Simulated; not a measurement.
# MgB2C2 (Pnnm): V_B, q = +1, part 2 of 2

One charge state (+1) of a vacancy in MgB2C2 (Pnnm), run in a cell of 80 host atoms with 1 B taken out.

Plane-wave PAW DFT, PBEsol; relaxation and single points of a defect supercell at fixed charge in a uniform background.

So far: The starting structure; Geometry, PBEsol.

**3. Single point on the relaxed structure**

Level of this step: plane-wave PAW DFT, PBEsol; single point of a charged defect supercell on the structure relaxed with PBEsol.

Defect states can disperse in a cell of this size, so the energy is taken again at a 2×2×2 shifted mesh, on the relaxed structure. This run also reports how far each state near the gap is spread.

The sampling is now a 2×2×2 shifted mesh.

qp1.point/input.yaml

```yaml
crystal:
  checkpoint: "../qp1.relax.run"
  host: checkpoint
total_charge: 1
basis:
  ecutwfc: 420
  xc_grid: 2
hamiltonian:
  xc: pbesol
kpoints:
  mp_grid: { grid: [2, 2, 2], shift: [0.5, 0.5, 0.5] }
scf:
  occupations: { method: fermi_dirac, width: 0.01 }
  max_iter: 60
output:
  forces: true
  eigenvalues: true
  charged_corrections:
    epsilon: [10.49, 6.47, 9.37]
    static_epsilon: [15.98, 10.31, 13.23]
    defect_position: [0.423087, 0.806538, 0.5]
  eigenstates: { localisation: true }
  populations: true
  band_densities: [{ bands: [v1, v1] }, { bands: [c1, c1] }]
  write_density: true
  write_potential: true
  volumetric_format: npy
  elf: true
checkpoint:
  read: "../qp1.relax.run"
  write: "../qp1.point.run"
  compress: false
  write_wavefunctions: false
  write_every: 100000
```

On the command line:

```
$ dft run input.yaml --threads 4 --pin off --max-ram 6594MiB --backend cpu --events-out ev --progress --plain --runs-dir out
```

Numbers of over 12 decimals in the logs are rounded to 6 here.

Output:

```text
[...]
crystal.checkpoint: the structure is that of <dir>, a `relax` run, at its step 8: its result, under pbesol at a charge of 1 e; 79 atoms read, 0 with a starting moment; crystal.structure_sha256 for this input is
[...]
Crystal: 79 atoms, lattice volume = 732.606 Å³
Basis set: ecut = 420 eV, 14317 PW (Γ), exchange–correlation on 120×120×150 points (8 copies of the dense FFT grid, shifted against one another)
Bands: 269, of which v1, the nominal top of the filled ones, is band 190 counted from 1 (189 counted from 0)
Symmetry: 1 space group operations
[...]
k-points: 4 of 8 (time reversal used)
[...]
Stability of the state it starts from, as read at its close in the unpolarized treatment: not read negative (Ritz values of 1 − χ₀K, real part plus size of imaginary part, from 1.1 to 1.4, by its mixing steps under no symmetry)
[...]
iter 1 solved again at ethr=1.26e-4 eV; its pass at ethr=3.10e-3 eV (dr2=4.77e-1 eV) is discarded
[...]
SCF iter   7: F=-43233.959039 eV  HF=-43233.959039 eV  |F-HF|=3.16e-9  |Δ(HF+E_count)|=   4.78e-8  Δρ=1.72e-6  dr2=2.28e-8  ethr=2.63e-11  ⟨swp⟩=21.2  Hψ=9274  notcnv=0
SCF 1 converged in 7 iterations: F = -43233.959039 eV  dr2 = 2.28e-8
[...]
SCF converged after 7 iterations
Free energy (F): -43233.959039 eV
[...]
Internal energy: -43233.959039 eV  (E = F + TS)
E sigma→0 (E₀):  -43233.959039 eV
Fermi energy:    7.872470 eV
[...]
--- Forces (eV/Å), atoms counted from 1 ---
  atom   1  Mg     0.02567573     0.09959611    -0.03363045
  atom   2  Mg     0.03245310     0.11176590    -0.00582168
  [... 19 atoms left out ...]
  atom  22  Mg     0.00654640     0.26392309    -0.04261687
  [... 4 atoms left out ...]
  atom  27  B      0.02235037    -0.13678964    -0.13738532
  atom  28  B     -0.03076738     0.17107888     0.25945944
  [... 5 atoms left out ...]
  atom  34  C     -0.02161869     0.12314482    -0.19574933
  [... 7 atoms left out ...]
  atom  42  Mg     0.00785447     0.26276197     0.04186950
  [... 1 atom left out ...]
  atom  44  Mg     0.04714049    -0.22537725    -0.00281350
  [... 2 atoms left out ...]
  atom  47  B      0.02396191    -0.13817154     0.13809661
  atom  48  B     -0.02760087     0.17289318    -0.26142029
  [... 4 atoms left out ...]
  atom  53  C     -0.02874992     0.12865975     0.19599191
  [... 4 atoms left out ...]
  atom  58  C     -0.04945626    -0.13491595    -0.00208770
  [... 21 atoms left out ...]
  max |Σ_I F_I| component: 2.35e-4 eV/Å
[...]
F Makov-Payne    = n/a  (the rows are of the electrons' constant alone; dft place-levels tells what screens the charge)
[...]
--- Band table (eV) ---
[...]
[... further k-points left out ...]
--- Löwdin populations: 79 sites ---
  site symbol       q [e]
     0     Mg      8.3043
     1     Mg      8.3034
  [... 19 atoms left out ...]
    21     Mg      8.3416
  [... 4 atoms left out ...]
    26      B      3.1569
    27      B      3.1327
  [... 5 atoms left out ...]
    33      C      4.6210
  [... 7 atoms left out ...]
    41     Mg      8.3416
  [... 1 atom left out ...]
    43     Mg      8.3514
  [... 2 atoms left out ...]
    46      B      3.1570
    47      B      3.1327
  [... 4 atoms left out ...]
    52      C      4.6211
  [... 4 atoms left out ...]
    57      C      4.6376
  [... 21 atoms left out ...]
  spilling = 0.005192 (of n_electrons = 380.000000)
--- Band densities, each state counted as filled ---
  window                                       electrons  max residual (eV)  cut levels
  bands: [v1, v1]                               2.000000             1.4e-9           0
  bands: [c1, c1]                               2.000000             1.7e-4           0
```

Elapsed: 62 s, on 4 threads of Arm Neoverse V2, shared host; peak memory 3.6 GiB; 4 min of CPU time.

Under PBEsol at a 2×2×2 shifted mesh the largest force component on this structure is 0.27 eV/Å, so it isn't at rest in these settings.

From eigenstates.tsv, first k-point; energies on the run's zero. The participation number counts the atoms that a state is spread over, of 79; bands count from 0.

```tsv
spin	band	energy (eV)	occupation	participation	largest share on	share
both	184	6.999	2.00	43.5	C18	0.05
both	185	7.117	2.00	37.7	C77	0.06
both	186	7.200	2.00	41.5	C54	0.06
both	187	7.268	2.00	44.7	C58	0.06
both	188	7.456	2.00	35.3	C54	0.04
both	189	7.512	2.00	43.2	C58	0.09
both	190	8.231	0.00	18.4	C58	0.19
both	191	8.421	0.00	9.0	C34	0.22
both	192	9.398	0.00	55.0	B29	0.04
both	193	9.624	0.00	52.7	B9	0.06
both	194	9.721	0.00	44.3	B10	0.06
```

Under PBEsol at the first k-point of a 2×2×2 shifted mesh, the highest filled state is spread over 43 of 79 atoms, and the lowest empty one, 0.72 eV above it, is spread over 18 of 79 atoms.

Valence electrons by atom (Löwdin), nearest atoms first, with the excess over far atoms of the same element, which can also hold differences between inequivalent host sites (the log counts sites from 0):

```tsv
atom	distance from the centre (Å)	electrons	excess
C58	1.72	4.638	0.007
C53	1.74	4.621	-0.010
C34	1.76	4.621	-0.010
Mg44	2.16	8.351	0.047
Mg42	2.34	8.342	0.037
Mg22	2.35	8.342	0.037
B47	2.68	3.157	0.023
B48	2.69	3.133	-0.001
```

Smooth density of the highest filled band in the ab plane at fractional z = 0.500, through the centre, with atoms of Mg and B and C within 0.45 Å of it.

Ten steps, logarithmic in the rise over the least value, from '_' (-0.01 × 1e-2 Å⁻³) to '@' (9.17 × 1e-2 Å⁻³), each cell a mean:
```
........::++%%@@@@##++----====++++##@@%%++--..__
____....::==**%%%%**++----::----::==####++--..__
______..::--==++**++==::........__..==++--..____
________....::::----::..____________..::..______
::::::..______________....____________..______..
--==--::..________....::::....______________..::
------::....____....::----::....______________..
::::----::::........::----::..________________..
::--==++====--::......::::::..________________..
::--++******==--::..____..____..::::......____..
::==++**####**==::........__..::==++==..::......
::--==**######++::__..::......::==++**====::....
::--====++****++::__..........::--======++--....
..::----==++++==::__..................::====..__
..::::::::------::______........______::====....
::::........::::..__......____________::====::::
--::..__............::====--......__....----::==
--::____............--++****--::........::::..--
::..__..::::::......--==****==--::..........__..
______::======::......::----****==::........____
____..--++****==::____..::==##%%**--........____
______--++%%%%**::____..--++##@@%%++..::....____
______..--##@@**....::::--++##@@@@**====--::____
..______..::##%%**==------++**%%@@%%%%**==::..__
```
Columns run along a (8.5 Å), rows up along b (8.5 Å). Atoms in or near the plane, at fractional coordinates: Mg at (0.00, 0.00), Mg at (0.47, 0.54), B at (0.92, 0.31), B at (0.08, 0.70), B at (0.58, 0.20), C at (0.22, 0.50), C at (0.72, 0.00), C at (0.28, 0.02), C at (0.79, 0.50).

Smooth density of the lowest empty band in the ab plane at fractional z = 0.500, through the centre, with atoms of Mg and B and C within 0.45 Å of it.

Values in Å⁻³, 13 rows by 16 columns, each cell a mean:
```
0.00 0.00 0.00 0.01 0.11 0.28 0.11 0.03 0.01 0.00 0.00 0.00 0.01 0.01 0.00 0.00
0.00 0.00 0.00 0.00 0.01 0.04 0.03 0.01 0.00 0.00 0.00 0.00 0.00 0.00 0.00 0.00
0.00 0.00 0.00 0.00 0.00 0.00 0.00 0.00 0.00 0.00 0.00 0.00 0.00 0.00 0.00 0.00
0.00 0.00 0.00 0.00 0.00 0.00 0.00 0.01 0.01 0.01 0.00 0.00 0.00 0.00 0.00 0.00
0.00 0.00 0.00 0.00 0.00 0.00 0.00 0.01 0.01 0.00 0.00 0.00 0.00 0.00 0.00 0.00
0.00 0.00 0.01 0.00 0.00 0.00 0.00 0.00 0.00 0.00 0.00 0.00 0.01 0.01 0.00 0.00
0.00 0.00 0.01 0.01 0.01 0.00 0.00 0.00 0.00 0.00 0.00 0.00 0.01 0.01 0.00 0.00
0.00 0.00 0.00 0.00 0.00 0.00 0.00 0.00 0.00 0.00 0.00 0.00 0.00 0.00 0.00 0.00
0.00 0.00 0.00 0.00 0.00 0.00 0.00 0.00 0.00 0.00 0.00 0.00 0.00 0.00 0.00 0.00
0.00 0.00 0.00 0.00 0.00 0.00 0.00 0.00 0.00 0.00 0.00 0.00 0.00 0.00 0.00 0.00
0.00 0.00 0.01 0.02 0.01 0.00 0.00 0.00 0.00 0.00 0.00 0.00 0.00 0.00 0.00 0.00
0.00 0.00 0.03 0.13 0.09 0.00 0.00 0.00 0.00 0.01 0.01 0.00 0.00 0.00 0.00 0.00
0.00 0.00 0.01 0.07 0.18 0.13 0.04 0.01 0.00 0.00 0.02 0.01 0.01 0.00 0.00 0.00
```
Columns run along a (8.5 Å), rows up along b (8.5 Å). Atoms in or near the plane, at fractional coordinates: Mg at (0.00, 0.00), Mg at (0.47, 0.54), B at (0.92, 0.31), B at (0.08, 0.70), B at (0.58, 0.20), C at (0.22, 0.50), C at (0.72, 0.00), C at (0.28, 0.02), C at (0.79, 0.50).

ELF in the ab plane at fractional z = 0.500, through the centre, with atoms of Mg and B and C within 0.45 Å of it. It is the smooth field of the valence electrons, not physical close to the nuclei.

Ten even steps from '0' (0.01) to '9' (0.92), each cell a mean:
```
342168646885237863475213
231047766775324777764100
000013555554212456652000
232101122222210123321001
455310001122100000000012
433321001222100000000013
200232100122100000000013
200365310001100012210013
446898620011000134553112
479998750244200257776422
368865772232310367557742
258830475133330376216863
236862475113320267426875
224677764100000146789986
311356652000111014799975
320023321001333101477312
321000000013444310143000
431000000013322320013212
420000000013200132002455
310013321012200365201244
100135665212346898520001
100255578622469998751011
310375248852368865773034
231377217974358830475123
```
Columns run along a (8.5 Å), rows up along b (8.5 Å). Atoms in or near the plane, at fractional coordinates: Mg at (0.00, 0.00), Mg at (0.47, 0.54), B at (0.92, 0.31), B at (0.08, 0.70), B at (0.58, 0.20), C at (0.22, 0.50), C at (0.72, 0.00), C at (0.28, 0.02), C at (0.79, 0.50).

From the caveats of place-levels on the PBEsol run of this state at a 2×2×2 shifted mesh, each cut to its opening words:

- charge +1: how wide its charge is, is not read beside other atoms or cores, and a band state would take no correction
- charge +1: its alignment with the host at atomic sites is doubtful: the mean over the far sites moves by +0.0785 eV from their farther parts to their nearer, more than [...]
- charge +1: the host's ions (past the first shell or, of a walk that freed a part, those that it held) aren't shown at rest: they stand up to 0.310 Å off their sites, 3.58 [...]
- charge +1: its sublattices stand up to 0.0297 Å off the host's, which by the two runs' forces adds about -0.06 eV to its energy against the host's, and moves the band [...]
- charge +1: its displacements don't fall off away from the defect: farther atoms stand 0.024 Å off the host's places

**4. Summary of results**

| Property | Result |
| --- | --- |
| charge | +1 |
| total moment | none, the run has no spin polarisation |
| energy gained in the first finished relaxation of this state as set up | 7.05 eV, from the randomly displaced start |
| largest displacement from the ideal sites | 0.31 Å |
| atoms nearest to the centre | C 1.72, C 1.74, C 1.76, Mg 2.16, Mg 2.34, Mg 2.35 Å |
| correction by place-levels, image charge and alignment (PBEsol) | 0.04 eV |
| highest filled state at the first k-point | spread over 43 of 79 atoms |
| lowest empty state at the first k-point | 0.72 eV above it, spread over 18 of 79 atoms |

In words: At charge +1 the cell relaxes by 7.05 eV from its start (a figure that depends in part on that start) in its first finished relaxation; after the last one (PBEsol) atoms stand up to 0.31 Å from the ideal sites; at the first k-point the highest filled state is spread over 43 of 79 atoms and the lowest empty one lies 0.72 eV above it. place-levels (PBEsol) holds charge +1 at 0 μB (lowest) and 2 μB (0.66 eV over the lowest), and puts (+1/0) at 0.11 eV above the valence top, with a gap of 1.27 eV. The energy fell by 7.049 eV from the randomly displaced start; against the sites as typed, Mg44 ends farthest off, by 0.31 Å, once the mean shift is taken out. Limits: the images are only 8.5 Å apart; PBEsol makes the gap too small and tends to spread out bound carriers; force components of up to 0.27 eV/Å remain in a run at the final settings.

[Logs are printed without paths, hosts, clocks, repeated set-up lines and the standing remarks that a program may print on its own settings, such as how far it seeks lower states.]

[Hosts, paths, dates, database ids (printed as entryN), source tags and the programs' standing remarks are cut or masked in the printed files.]

[A defect's name tells the site on which it was built; relaxed atoms can leave that site.]

[For some hosts the program warned that the k-mesh of the response run may be too coarse for force constants and the static dielectric constant; such warnings are not shown here.]
